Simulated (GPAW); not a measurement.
# Sn: plasmons and their dispersion

What would EELS show for Sn at finite q? The cell comes from an older database entry, whose edges can differ from later determinations, mostly by under a per cent.

Program: GPAW 26.7.0. Level of theory: DFT, PBE, plane-wave PAW (GPAW data sets), scalar-relativistic, RPA, finite momentum transfer. Results are calculated unless marked as measured.

The database entry behind the starting cell differs from later determinations by our own check (about 0.3 % short, nanocrystals), so it need not match the best structure at ambient conditions.

### 1. Starting point

Symmetry: Fd-3m, No. 227, cubic system. The conventional cell has a = 6.467 Å, b = 6.467 Å, c = 6.467 Å, α = 90.00°, β = 90.00°, γ = 90.00°. Nearest to Sn lie 4 Sn at 2.80 Å.

Coordinates:

```
Sn
1.0
     0.00000    3.23334    3.23334
     3.23334    0.00000    3.23334
     3.23334    3.23334    0.00000
Sn
2
Direct
  0.75000 0.75000 0.75000
  0.50000 0.50000 0.50000
```

### 2. Bands for the response

The response needs many more empty bands than the density does.

This step: DFT, PBE, plane-wave PAW (GPAW data sets), scalar-relativistic, bands at fixed density (GPAW 26.7.0).

File nscf.py:

```python
from ase.dft.bandgap import bandgap
from gpaw import GPAW, FermiDirac

calc = GPAW('gs.gpw').fixed_density(kpts={'size': (12, 12, 12), 'gamma': True}, nbands=70, convergence={'bands': 64},
                                    occupations=FermiDirac(0.05), txt='nscf.txt')
print('gap (eV)', bandgap(calc, output=None)[0])
print('direct gap (eV)', bandgap(calc, direct=True, output=None)[0])
print('top band over the Fermi level (eV)', min(calc.get_eigenvalues(kpt=k)[63] for k in range(len(calc.get_ibz_k_points()))) - calc.get_fermi_level())
calc.write('full.gpw', mode='all')
```

Launch:

```bash
$ OMP_NUM_THREADS=1 python nscf.py
```

Numbers of over 12 decimals in the logs are rounded to 6 here.

The program printed:

```text
Diagonalizing LCAO Hamiltonian
Converting LCAO to pw mode
convergence criteria:
- Maximum integral of absolute [eigenst]ate change: 4e-08 eV^2 / valence electron
maximum number of iterations: 150

SCF iterations
|iter     |      energy | eigst |  dens |
|iter:   1||             | +3.80 |       |
|iter:   2||             | +2.52 |       |
|iter:   3||             | +1.36 |       |
[...]
|iter:  18||             | -7.10 |       |
|iter:  19||             | -7.37 |       |
|iter:  20||             | -7.60c|       |
SCF steps: 20
  __  _  _
 | _ |_)|_||  |
 |__||  | ||/\| - 26.7.0

Versions:
  Python: 3.12.14
  ASE:    3.29.0
  Numpy:  2.5.5
  Scipy:  1.18.1
  Libxc:  7.0.0

Input parameters:
  mode=PW(ecut=500.0),
  convergence={'bands': 64},
  gpts=array([24, 24, 24]),
  kpts=MonkhorstPack(size=(12, 12, 12), gamma=True),
  maxiter=150,
  nbands=70,
  occupations=Occupations(name='fermi-dirac', width=0.05, fixmagmom=False),
  parallel={},
  xc=XC(name='PBE')

--- standard output ---
gap (eV) 0.0
direct gap (eV) 0.0
top band over the Fermi level (eV) 36.576455
```

Elapsed: 8.3 min, on 1 thread of Arm Neoverse N1, shared host; peak memory 0.31 GiB.

### 3. Loss at finite momentum

At finite momentum transfer the loss function −Im 1/ε shows plasmons and single-particle transitions.

This step: DFT, PBE, plane-wave PAW (GPAW data sets), scalar-relativistic, RPA, finite momentum transfer (GPAW 26.7.0).

File eels.py:

```python
import numpy as np
from gpaw.response.df import DielectricFunction

df = DielectricFunction('full.gpw', frequencies={'type': 'nonlinear', 'domega0': 0.03, 'omega2': 8},
                        ecut=50,
                        eta=0.15,
                        nbands=64,
                        txt='df.txt')
for i, q_c in enumerate([[0.0833333333, 0.0000000000, 0.0000000000], [0.1666666667, 0.0000000000, 0.0000000000], [0.2500000000, 0.0000000000, 0.0000000000], [0.3333333333, 0.0000000000, 0.0000000000], [0.4166666667, 0.0000000000, 0.0000000000]]):
    df.get_eels_spectrum(xc='RPA', q_c=np.array(q_c), filename=f'eels_{i}.csv')
```

Launch:

```bash
$ OMP_NUM_THREADS=1 python eels.py
```

The program printed:

```text
Using integrator: PointIntegrator
NonLinearFrequencyDescriptor(from 0.000 to 64.819 eV, 497 points)
Nonperiodic BCs:  [False False False]
Using integrator: PointIntegrator
NonLinearFrequencyDescriptor(from 0.000 to 64.819 eV, 497 points)
Nonperiodic BCs:  [False False False]
Using integrator: PointIntegrator

Calculating chi0 body with:
    Ground state adapter containing:
    Number of spins: 1
    Number of kpoints: 1728
    Number of irreducible kpoints: 72
    Number of completely occupied states: 11
    Number of partially occupied states: 15

    Linear response parametrization:
    q_c: [0.0833333333, 0.0, 0.0]
    Number of frequency points: 497
    Planewave cutoff: 50.0
    Number of bands: 64
    Number of planewaves: 59
    Broadening (eta): 0.15

Integrating chi0 body.

Symmetries of q_c:
    Direct symmetries (Uq -> q): 6
    Indirect symmetries (TUq -> q): 0
In total 6 allowed symmetries.

364 groups of equivalent kpoints. 78.935185% reduction.

Integral kind: spectral function
```

Elapsed: 11 min, on 1 thread; peak memory 0.29 GiB.

This step gave:

| Property | Result |
| --- | --- |
| centre of weight of the strongest loss peak in the window | 13.30 eV |

The momentum lies along (-0.58, 0.58, 0.58); sum at mesh points, not converged in k. Loss function −Im 1/ε(q,E) against energy loss; read off at these points:

```
energy loss (eV)  q = 0.14 Å⁻¹  q = 0.28 Å⁻¹  q = 0.42 Å⁻¹  q = 0.56 Å⁻¹  q = 0.70 Å⁻¹
             0.0             0             0             0             0             0
             2.0        0.0429        0.0286        0.0150        0.0111        0.0110
             4.0        0.0769        0.0685        0.0746        0.0635        0.0648
             6.0         0.128         0.158         0.122         0.143         0.128
             8.0         0.335         0.281         0.279         0.260         0.221
            10.0         0.681         0.595         0.492         0.441         0.349
            12.0          2.22          1.77          1.40         0.951         0.718
            13.4          3.59          3.36          2.84          2.13          1.66
            13.7          3.28          3.50          3.28          2.44          1.75
            14.0          2.80          3.24          3.36          2.78          1.85
            16.0         0.786         0.946          1.19          1.57          2.11
            18.0         0.250         0.292         0.354         0.462         0.700
            20.0         0.102         0.115         0.147         0.197         0.286
            22.0        0.0947        0.0974         0.105         0.124         0.151
            24.0         0.202         0.211         0.224         0.240         0.258
            26.0         0.235         0.241         0.245         0.250         0.257
            28.0         0.170         0.175         0.174         0.175         0.178
            30.0         0.177         0.176         0.174         0.172         0.174
            32.0         0.191         0.191         0.190         0.189         0.189
            34.0         0.160         0.158         0.156         0.153         0.151
            36.0         0.194         0.192         0.187         0.182         0.177
```

The loss function −Im 1/ε(q,E) (q = 0.14 Å⁻¹) has its highest peak at 13.4 eV.

### 4. What came out

```
centre of weight of the strongest loss peak in the window (loss at finite momentum, q = 0.14 per Å) : 13.3 eV
```

In words: At q = 0.14 Å⁻¹ the loss function has distinct maxima near 13.4 eV. Loss at finite momentum: the centre of weight of the main loss peak, taken over the points above half height, moves from 13.3 eV at q = 0.14 Å⁻¹ to 15.1 eV at 0.70 Å⁻¹. Heights and fine structure depend on the k-mesh and the broadening typed. The window ends at 36 eV, and stronger loss can lie above it. 

[Machine, clock and banner lines and Python warnings are left out of the logs.]

[Logs are printed without paths, hosts, clocks, repeated set-up lines and the standing remarks that a program may print on its own settings, such as how far it seeks lower states.]

[Hosts, paths, dates, database ids (printed as entryN), source tags and the programs' standing remarks are cut or masked in the printed files.]
